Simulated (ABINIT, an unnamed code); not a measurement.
# Excitons of MoF6 (Im-3m): kernels and approximations, part 2 of 3

Aim: the absorption spectrum of MoF6 (Im-3m) with electron-hole interaction, and what each part of the kernel does.

ABINIT 10.8.3 and the unnamed code; LDA and many-body steps on it, plane waves. Known limits of the many-body steps: not at the basis limit; no spin-orbit coupling; coarse k mesh; bindings not settled in the k mesh.

So far. Step 5 (Excitons): The lowest state lies at 5.309 eV, 3.639 eV under the direct gap. Step 6 (Triplet (no exchange term)): The lowest triplet lies at 5.113 eV; without spin-orbit coupling triplets are dark, so no spectrum is read.

## Step 7: Beyond Tamm-Dancoff

Level of this step: Bethe-Salpeter equation on LDA with a scissors shift, plane waves, norm-conserving pseudopotentials (ABINIT).

Contents of run.abi:

```
acell 3*1.0 Angstrom
rprim 
  -3.167343216100 3.167343216100 3.167343216100
  3.167343216100 -3.167343216100 3.167343216100
  3.167343216100 3.167343216100 -3.167343216100
ntypat 2
znucl 42 9
natom 7
typat 1 2 2 2 2 2 2
xred 
  0.000000000000 0.000000000000 0.000000000000
  0.710671220000 0.710671220000 0.000000000000
  0.289328780000 0.289328780000 0.000000000000
  0.000000000000 0.289328780000 0.289328780000
  0.000000000000 0.710671220000 0.710671220000
  0.710671220000 0.000000000000 0.710671220000
  0.289328780000 0.000000000000 0.289328780000
pp_dirpath "pseudos"
pseudos "Mo.upf, F.upf"
ecut 36
ngkpt 2 2 2
nshiftk 1
shiftk 0 0 0
kptopt 1
chksymbreak 0
istwfk *1
occopt 1
irdwfk 1
optdriver 99
bs_calctype 1
mbpt_sciss 4.574 eV
bs_loband 16
nband 31
bs_exchange_term 1
bs_coulomb_term 11
bs_coupling 1
bs_algorithm 1
bs_freq_mesh 0 13 0.1 eV
zcut 0.15 eV
ecuteps 3.6
ecutwfn 18
inclvkb 2
irdscr 1
indata_prefix "in"
outdata_prefix "out"
tmpdata_prefix "tmp"
```

Command:

```
$ OMP_NUM_THREADS=1 mpirun -n 4 abinit run.abi > log
```

Numbers of over 12 decimals in the logs are rounded to 6 here.

Log:

```text
.Version 10.8.3 of ABINIT. v10.8.2 released Aug 2026.

 Symmetries : space group Im -3 m (#229); Bravais cI (body-center cubic)
[... echo of the input left out ...]
== DATASET  1 ==================================================================
-   mpi_nproc: 4, omp_nthreads: 1 (-1 if OMP is not activated)

--- !DatasetInfo
iteration_state: {dtset: 1, }
dimensions: {natom: 7, nkpt: 3, mband: 31, nsppol: 1, nspinor: 1, nspden: 1, mpw: 3132, }
cutoff_energies: {ecut:  18.0, pawecutdg:  -1.0, }
electrons: {nelect:   5.60000000E+01, charge:   0.00000000E+00, occopt:   1.00000000E+00, tsmear:   1.00000000E-02, }

 Exciton: Calculation of dielectric properties by solving the Bethe-Salpeter equation
 in frequency domain and reciprocal space on a transitions basis set.
 Based on a program developed by L. Reining, V. Olevano, F. Sottile,
 S. Albrecht, and G. Onida. Incorporated in ABINIT by M. Giantomassi.

.Using double precision arithmetic ; gwpc =  8

[... cell and pseudopotentials left out ...]
--------------------------------------------------------------------------------

 ==== K-mesh for the wavefunctions ====
 Number of points in the irreducible wedge :     3
[... list of points left out ...]
 Together with 48 symmetry operations and time-reversal symmetry
 yields     8 points in the full Brillouin Zone.

 ==== Q-mesh for the screening function ====
 Number of points in the irreducible wedge :     3
[... list of points left out ...]
 Together with 48 symmetry operations and time-reversal symmetry
 yields     8 points in the full Brillouin Zone.

 vcoul_init : cutoff-mode = AUXILIARY_FUNCTION
 q-points for optical limit:   1
     1)      0.000010    0.000020    0.000030
 setmesh: FFT mesh size selected  =    24x   24x   24
[...]
q = (  0.000000  0.000000  1.347191) [r.l.u.]
 q = ( -0.952608  0.952608  0.952608) [r.l.u.]
 q = (  0.952608 -0.952608  0.952608) [r.l.u.]
 q = (  0.952608  0.952608 -0.952608) [r.l.u.]
 Number of electrons calculated from density =   55.8848; Expected =   56.0000
 average of density, n =  0.065156
 r_s =    1.5417
 omega_plasma =   24.6225 [eV]

. Writing resonant excitonic Hamiltonian on file out_BSR; file size=   0.00 [Gb].
. Writing coupling excitonic Hamiltonian on file out_BSC; file size=   0.00 [Gb].
. Direct diagonalization of the full excitonic Hamiltonian, Matrix size= 624
. Using LAPACK sequential version to solve FHv = ev with H positive definite.
 First excitonic eigenvalue:    5.34 [eV].
 Last  excitonic eigenvalue:   10.27 [eV].

 GW  direct gap       8.95  0.00 [eV]
 EXC direct gap       5.34  0.00 [eV]
 EXC binding energy   3.61  0.00 [eV]

 Excitonic eigenvalues up to the GW energy gap [eV]
313 (  5.34  0.00)
314 (  5.40  0.00)
315 (  5.46  0.00)
[...]
587 (  8.94  0.00)
588 (  8.94  0.00)

 Macroscopic dielectric function:
 omega [eV] <KS_RPA_nlf>  <GW_RPA_nlf>  <BSE>
   0.0000   2.0199   0.0000   1.5410   0.0000   1.3758   0.0000
   0.1000   2.0203   0.0012   1.5410   0.0002   1.3759   0.0001
   0.2000   2.0214   0.0023   1.5412   0.0003   1.3760   0.0003
[...]
0.8000   2.0451   0.0097   1.5447   0.0014   1.3786   0.0010
   0.9000   2.0520   0.0111   1.5456   0.0016   1.3793   0.0012

 Writing KS-RPA macroscopic dielectric function without local fields to file: out_RPA_NLF_MDF
 Writing GW-RPA macroscopic dielectric function without local fields to file: out_GW_NLF_MDF
 Writing EXC Macroscopic dielectric function to file: out_EXC_MDF

== END DATASET(S) ==============================================================
================================================================================

 -outvars: echo values of variables after computation  --------
           etotal      0.0000000000E+00
            nband          31
             nkpt           3
          spgroup         229
 [... the other variables as echoed above ...]

 Calculation completed.
```

Numbers from this step:

| Item | Value |
| --- | --- |
| direct gap of the transition levels | 8.948 eV |
| transitions in the window | 312 |
| lowest state | 5.34 eV |
| binding of the lowest state below the direct gap | 3.608 eV |
| Coulomb term of one mesh cell | 2.067 eV |

The binding is 1.7 times the screened Coulomb term of one mesh cell (2.07 eV), so it is not shown settled.

The lowest state lies at 5.340 eV, 3.608 eV under the direct gap.

## Step 8: Dielectric constant by perturbation theory

This step: unnamed code; DFT, LDA, linear response to an electric field, plane waves, PAW.

The response to a uniform field gives ε∞, a yardstick for the screening that GW builds on its mesh.

Contents of input.yaml:

```yaml
crystal:
  lattice:
    - [-3.1673432161, 3.1673432161, 3.1673432161]
    - [3.1673432161, -3.1673432161, 3.1673432161]
    - [3.1673432161, 3.1673432161, -3.1673432161]
  atoms:
    - { symbol: Mo, position: [0.0, 0.0, 0.0] }
    - { symbol: F, position: [0.71067122, 0.71067122, 0.0] }
    - { symbol: F, position: [0.28932878, 0.28932878, 0.0] }
    - { symbol: F, position: [0.0, 0.28932878, 0.28932878] }
    - { symbol: F, position: [0.0, 0.71067122, 0.71067122] }
    - { symbol: F, position: [0.71067122, 0.0, 0.71067122] }
    - { symbol: F, position: [0.28932878, 0.0, 0.28932878] }
kpoints:
  mp_grid: { grid: [6, 6, 6] }
hamiltonian:
  xc: lda
scf:
  occupations: { method: fixed }
dielectric: {}
```

Command:

```
$ dft run input.yaml --threads 4 --pin off --max-ram 7372MiB --backend cpu --events-out ev --progress --plain --runs-dir out
```

Log:

```text
Engine: dft, aarch64-unknown-linux-gnu
Pseudopotentials: kind: paw
Pseudopotential: Mo, paw, valence charge 14, recommended cutoff 420 eV (normal), Mo.paw
Pseudopotential: F, paw, valence charge 7, recommended cutoff 420 eV (normal), F.paw
Functional definition: SPW92
  exchange = slater_x
  correlation = pw_c
Crystal: 7 atoms, lattice volume = 127.100 Å³
[...]
site 2:
[...]
site 3:
[...]
site 4:
[...]
site 5:
[...]
0.00000    0.00000   -0.37605
    site 6:
        -0.37605   -0.00000    0.00000
        -0.00000   -1.62217   -0.00000
         0.00000    0.00000   -0.37605
  Z* charge neutrality: 7.187e-5 e pre-enforcement
  k-mesh period / interband length: 38.0 Å / 1.08 Å = 35.22 at k = (-0.5000, -0.5000, -0.5000), direct gap 4.451 eV — 14 or more, which is no proof of convergence
[key lines of the parts left out:]
SCF converged after 9 iterations
Free energy (F): -9605.636412 eV
Fermi energy:    -2.988951 eV
```

It took 15 s on 4 threads; peak memory 0.73 GiB.

The field response gives a mean ε∞ of 2.04, which the model screening below takes as its input.

## Step 9: Model screening

This step: ABINIT 10.8.3; Bethe-Salpeter equation on LDA with a scissors shift, plane waves, norm-conserving pseudopotentials.

Edit run.abi of step 7 so:

```diff
@@ -31,9 +31,9 @@
 mbpt_sciss 4.574 eV
-bs_loband 16
-nband 31
+bs_loband 11
+nband 34
 bs_exchange_term 1
-bs_coulomb_term 11
-bs_coupling 1
-bs_algorithm 1
-bs_freq_mesh 0 13 0.1 eV
+bs_coulomb_term 21
+bs_coupling 0
+bs_algorithm 2
+bs_freq_mesh 0 15 0.1 eV
 zcut 0.15 eV
@@ -42,3 +42,6 @@
 inclvkb 2
-irdscr 1
+mdf_epsinf 2.04
+irdden 1
+bs_haydock_niter 300
+bs_haydock_tol -0.02 0
 indata_prefix "in"
```

Command:

```
$ OMP_NUM_THREADS=1 mpirun -n 4 abinit run.abi > log
```

Log:

```text
.Version 10.8.3 of ABINIT. v10.8.2 released Aug 2026.

 Symmetries : space group Im -3 m (#229); Bravais cI (body-center cubic)
[... echo of the input left out ...]
== DATASET  1 ==================================================================
-   mpi_nproc: 4, omp_nthreads: 1 (-1 if OMP is not activated)

--- !DatasetInfo
iteration_state: {dtset: 1, }
dimensions: {natom: 7, nkpt: 3, mband: 34, nsppol: 1, nspinor: 1, nspden: 1, mpw: 3132, }
cutoff_energies: {ecut:  18.0, pawecutdg:  -1.0, }
[...]
0.1000   2.4740   0.0013   1.8515   0.0002   1.7038   0.0001
   0.2000   2.4753   0.0026   1.8517   0.0004   1.7039   0.0003
[...]
0.8000   2.5017   0.0108   1.8560   0.0017   1.7065   0.0011
   0.9000   2.5094   0.0123   1.8573   0.0020   1.7073   0.0012

== END DATASET(S) ==============================================================
================================================================================

 -outvars: echo values of variables after computation  --------
           etotal      0.0000000000E+00
            nband          34
             nkpt           3
          spgroup         229
 [... the other variables as echoed above ...]

 Calculation completed.
```

Numbers from this step:

```
direct gap of the transition levels : 8.948 eV
transitions in the window           : 864
Coulomb term of one mesh cell       : 1.992 eV
```

The ε₂ has structure finer than the step of the table below, so its rows give means over 0.5 eV, whole bins alone (the curve runs from 0 to 15 eV). Peaks (eV: height): BSE 8.70: 0.982, 12.00: 2.81, 12.60: 2.34, 14.30: 3.84; no electron-hole interaction 9.60: 10.3, 13.90: 6.34; Kohn-Sham, no shift 5.00: 10.2, 9.30: 6.31.

Mean over the three Cartesian directions of q; broadening 0.15 eV; transition window only. Limits: finite bands, cutoff and mesh; no spin-orbit coupling; coarse k mesh; exciton not shown settled in the k mesh. ε₂ against photon energy; means over each step:

```tsv
photon energy (eV)	BSE	no electron-hole interaction	Kohn-Sham, no shift
0.5	6.6e-4	0.00108	0.00663
1.0	0.00134	0.0022	0.0140
1.5	0.00206	0.00338	0.0231
2.0	0.00282	0.00466	0.0355
2.5	0.00369	0.00610	0.0545
3.0	0.00470	0.00774	0.0874
3.5	0.00592	0.00967	0.156
4.0	0.00748	0.0120	0.353
4.5	0.00962	0.0150	1.65
5.0	0.0130	0.0188	7.46
5.5	0.0203	0.0238	4.21
6.0	0.0654	0.0309	1.54
6.5	0.119	0.0414	0.343
7.0	0.166	0.0580	0.180
7.5	0.261	0.0872	0.149
8.0	0.468	0.147	0.186
8.5	0.736	0.309	0.404
9.0	0.377	1.22	2.73
9.5	0.0897	7.06	3.59
10.0	0.0706	4.69	1.74
10.5	0.0914	1.89	1.62
11.0	0.156	0.405	1.60
11.5	0.529	0.194	0.631
12.0	2.12	0.152	0.860
12.5	1.96	0.177	0.327
13.0	1.34	0.343	0.0910
13.5	1.44	2.03	0.0471
14.0	2.28	4.17	0.0321
14.5	2.49	1.67	0.0243
```

## Step 10: Empty states on the mesh, 4×4×4 mesh, 47 bands

This step: DFT, LDA, plane waves, norm-conserving pseudopotentials.

Edit run.abi of step 9 so:

```diff
@@ -20,28 +20,15 @@
 ecut 36
-ngkpt 2 2 2
+ngkpt 4 4 4
 nshiftk 1
-shiftk 0 0 0
-kptopt 1
+shiftk 0.11 0.21 0.31
+kptopt 3
 chksymbreak 0
+iscf -2
+irdden 1
 istwfk *1
-occopt 1
-irdwfk 1
-optdriver 99
-bs_calctype 1
-mbpt_sciss 4.574 eV
-bs_loband 11
-nband 34
-bs_exchange_term 1
-bs_coulomb_term 21
-bs_coupling 0
-bs_algorithm 2
-bs_freq_mesh 0 15 0.1 eV
-zcut 0.15 eV
-ecuteps 3.6
-ecutwfn 18
-inclvkb 2
-mdf_epsinf 2.04
-irdden 1
-bs_haydock_niter 300
-bs_haydock_tol -0.02 0
+nband 47
+nbdbuf 4
+tolwfr 1e-09
+nstep 60
+prtvol 0
 indata_prefix "in"
```

Log:

```text
.Version 10.8.3 of ABINIT. v10.8.2 released Aug 2026.

 Symmetries : space group Im -3 m (#229); Bravais cI (body-center cubic)
[... echo of the input left out ...]
== DATASET  1 ==================================================================
-   mpi_nproc: 4, omp_nthreads: 1 (-1 if OMP is not activated)

--- !DatasetInfo
iteration_state: {dtset: 1, }
dimensions: {natom: 7, nkpt: 64, mband: 47, nsppol: 1, nspinor: 1, nspden: 1, mpw: 8866, }
cutoff_energies: {ecut:  36.0, pawecutdg:  -1.0, }
[...]
-0.17672   -0.16190   -0.16181   -0.16169    0.00013    0.00015    0.00083    0.16660
   0.16778    0.17120    0.36664    0.37036    0.37464    0.40493    0.41713    0.42217
   0.44487    0.45437    0.46155    0.50817    0.51020    0.51209    0.61657
 prteigrs : prtvol=0 or 1, do not print more k-points.

== END DATASET(S) ==============================================================
================================================================================

 -outvars: echo values of variables after computation  --------
            nband          47
             nkpt          64
          spgroup         229
 [... the other variables as echoed above ...]

 Calculation completed.
```

Numbers from this step:

* gap: 4.285 eV
* k of the valence top: 0.0275, 0.0525, 0.0775
* k of the conduction bottom: 0.2775, 0.3025, 0.0775
* least direct gap: 4.369 eV
* k points computed: 64
* lowest point of the top converged band, above the valence top: 16.96 eV

On this mesh the gap is 4.285 eV.

## Step 11: Denser, shifted k mesh (4×4×4)

This step: Bethe-Salpeter equation on LDA with a scissors shift, plane waves, norm-conserving pseudopotentials.

Edit run.abi of step 10 so:

```diff
@@ -25,10 +25,23 @@
 chksymbreak 0
-iscf -2
+istwfk *1
+occopt 1
+irdwfk 1
+optdriver 99
+bs_calctype 1
+mbpt_sciss 4.574 eV
+bs_loband 11
+nband 34
+bs_exchange_term 1
+bs_coulomb_term 21
+bs_coupling 0
+bs_algorithm 2
+bs_freq_mesh 0 15 0.1 eV
+zcut 0.15 eV
+ecuteps 3
+ecutwfn 18
+inclvkb 2
+mdf_epsinf 2.04
 irdden 1
-istwfk *1
-nband 47
-nbdbuf 4
-tolwfr 1e-09
-nstep 60
-prtvol 0
+bs_haydock_niter 300
+bs_haydock_tol -0.02 0
 indata_prefix "in"
```

Log:

```text
.Version 10.8.3 of ABINIT. v10.8.2 released Aug 2026.

 Symmetries : space group Im -3 m (#229); Bravais cI (body-center cubic)
[... echo of the input left out ...]
== DATASET  1 ==================================================================
-   mpi_nproc: 4, omp_nthreads: 1 (-1 if OMP is not activated)

--- !DatasetInfo
iteration_state: {dtset: 1, }
dimensions: {natom: 7, nkpt: 64, mband: 34, nsppol: 1, nspinor: 1, nspden: 1, mpw: 3151, }
cutoff_energies: {ecut:  18.0, pawecutdg:  -1.0, }
[...]
0.1000   2.4529   0.0013   1.8401   0.0002   1.7442   0.0002
   0.2000   2.4542   0.0026   1.8403   0.0004   1.7444   0.0003
[...]
0.8000   2.4802   0.0106   1.8446   0.0017   1.7476   0.0013
   0.9000   2.4877   0.0121   1.8458   0.0019   1.7485   0.0015

== END DATASET(S) ==============================================================
================================================================================

 -outvars: echo values of variables after computation  --------
           etotal      0.0000000000E+00
            nband          34
             nkpt          64
          spgroup         229
 [... the other variables as echoed above ...]

 Calculation completed.
```

This step gave:

```
direct gap of the transition levels : 8.944 eV
transitions in the window           : 6912
Coulomb term of one mesh cell       : 0.9958 eV
```

The ε₂ has structure finer than the step of the table below, so its rows give means over 0.5 eV, whole bins alone (the curve runs from 0 to 15 eV). Peaks (eV: height): BSE 7.70: 1.92, 12.40: 6.60, 13.60: 3.75; no electron-hole interaction 9.60: 10.1, 14.00: 5.22; Kohn-Sham, no shift 5.00: 9.75, 9.40: 5.19.

Mean over the three Cartesian directions of q; broadening 0.15 eV; transition window only. Limits: finite bands, cutoff and mesh; no spin-orbit coupling; exciton not shown settled in the k mesh. Table of ε₂ by photon energy; means over each step:

```tsv
photon energy (eV)	BSE	no electron-hole interaction	Kohn-Sham, no shift
0.5	8.0e-4	0.00108	0.00649
1.0	0.00164	0.00216	0.0137
1.5	0.00252	0.00333	0.0227
2.0	0.00351	0.00458	0.0349
2.5	0.00464	0.00600	0.0534
3.0	0.00601	0.00763	0.0856
3.5	0.00774	0.00952	0.153
4.0	0.0102	0.0118	0.355
4.5	0.0144	0.0147	1.51
5.0	0.0265	0.0185	7.44
5.5	0.112	0.0234	4.25
6.0	0.0684	0.0304	1.54
6.5	0.140	0.0407	0.329
7.0	0.153	0.0569	0.173
7.5	0.999	0.0854	0.139
8.0	0.810	0.144	0.157
8.5	0.139	0.308	0.278
9.0	0.0795	1.15	1.31
9.5	0.0632	6.83	4.07
10.0	0.0733	4.79	2.63
10.5	0.110	1.97	2.44
11.0	0.219	0.385	1.33
11.5	0.445	0.188	0.555
12.0	1.53	0.143	0.414
12.5	4.60	0.152	0.234
13.0	2.01	0.247	0.0990
13.5	2.98	0.943	0.0695
14.0	3.43	4.08	0.0590
14.5	3.21	2.64	0.0482
```

## Step 12: Empty states on the mesh, 4×4×4 mesh, 47 bands

This step: DFT, LDA, plane waves, norm-conserving pseudopotentials.

Edit run.abi of step 11 so:

```diff
@@ -25,23 +25,10 @@
 chksymbreak 0
+iscf -2
+irdden 1
 istwfk *1
-occopt 1
-irdwfk 1
-optdriver 99
-bs_calctype 1
-mbpt_sciss 4.574 eV
-bs_loband 11
-nband 34
-bs_exchange_term 1
-bs_coulomb_term 21
-bs_coupling 0
-bs_algorithm 2
-bs_freq_mesh 0 15 0.1 eV
-zcut 0.15 eV
-ecuteps 3
-ecutwfn 18
-inclvkb 2
-mdf_epsinf 2.04
-irdden 1
-bs_haydock_niter 300
-bs_haydock_tol -0.02 0
+nband 47
+nbdbuf 4
+tolwfr 1e-09
+nstep 60
+prtvol 0
 indata_prefix "in"
```

Log:

```text
.Version 10.8.3 of ABINIT. v10.8.2 released Aug 2026.

 Symmetries : space group Im -3 m (#229); Bravais cI (body-center cubic)
[... echo of the input left out ...]
== DATASET  1 ==================================================================
-   mpi_nproc: 4, omp_nthreads: 1 (-1 if OMP is not activated)

--- !DatasetInfo
iteration_state: {dtset: 1, }
dimensions: {natom: 7, nkpt: 64, mband: 47, nsppol: 1, nspinor: 1, nspden: 1, mpw: 8866, }
cutoff_energies: {ecut:  36.0, pawecutdg:  -1.0, }
[...]
-0.17672   -0.16190   -0.16181   -0.16169    0.00013    0.00015    0.00083    0.16660
   0.16778    0.17120    0.36664    0.37036    0.37464    0.40493    0.41713    0.42217
   0.44487    0.45437    0.46155    0.50817    0.51020    0.51209    0.61657
 prteigrs : prtvol=0 or 1, do not print more k-points.

== END DATASET(S) ==============================================================
================================================================================

 -outvars: echo values of variables after computation  --------
            nband          47
             nkpt          64
          spgroup         229
 [... the other variables as echoed above ...]

 Calculation completed.
```

This step gave:

```
gap                                                           : 4.285 eV
k of the valence top                                          : 0.0275, 0.0525, 0.0775
k of the conduction bottom                                    : 0.2775, 0.3025, 0.0775
least direct gap                                              : 4.369 eV
k points computed                                             : 64
lowest point of the top converged band, above the valence top : 16.96 eV
```

On this mesh the gap is 4.285 eV.

(Part 2 of 3 ends here.)

[Paths, hosts, dates, memory and timing lines, banners, echoed tables and standing remarks are left out of the program output.]

[Logs are printed without paths, hosts, clocks, repeated set-up lines and the standing remarks that a program may print on its own settings, such as how far it seeks lower states.]

[Runs of the session that timed out or met a known fault of the program may be left out.]

[Hosts, paths, dates, database ids (printed as entryN), source tags and the programs' standing remarks are cut or masked in the printed files.]

[G0W0 gaps are taken among the corrected bands and points alone; a level outside them can change the order at an edge.]

[Where the unnamed code stands beside ABINIT at settings called matched, ABINIT's density can come from a denser mesh and the files from another edition; pairs whose starting gaps differed by over 0.03 eV were left out, so agreement reads better than it is.]
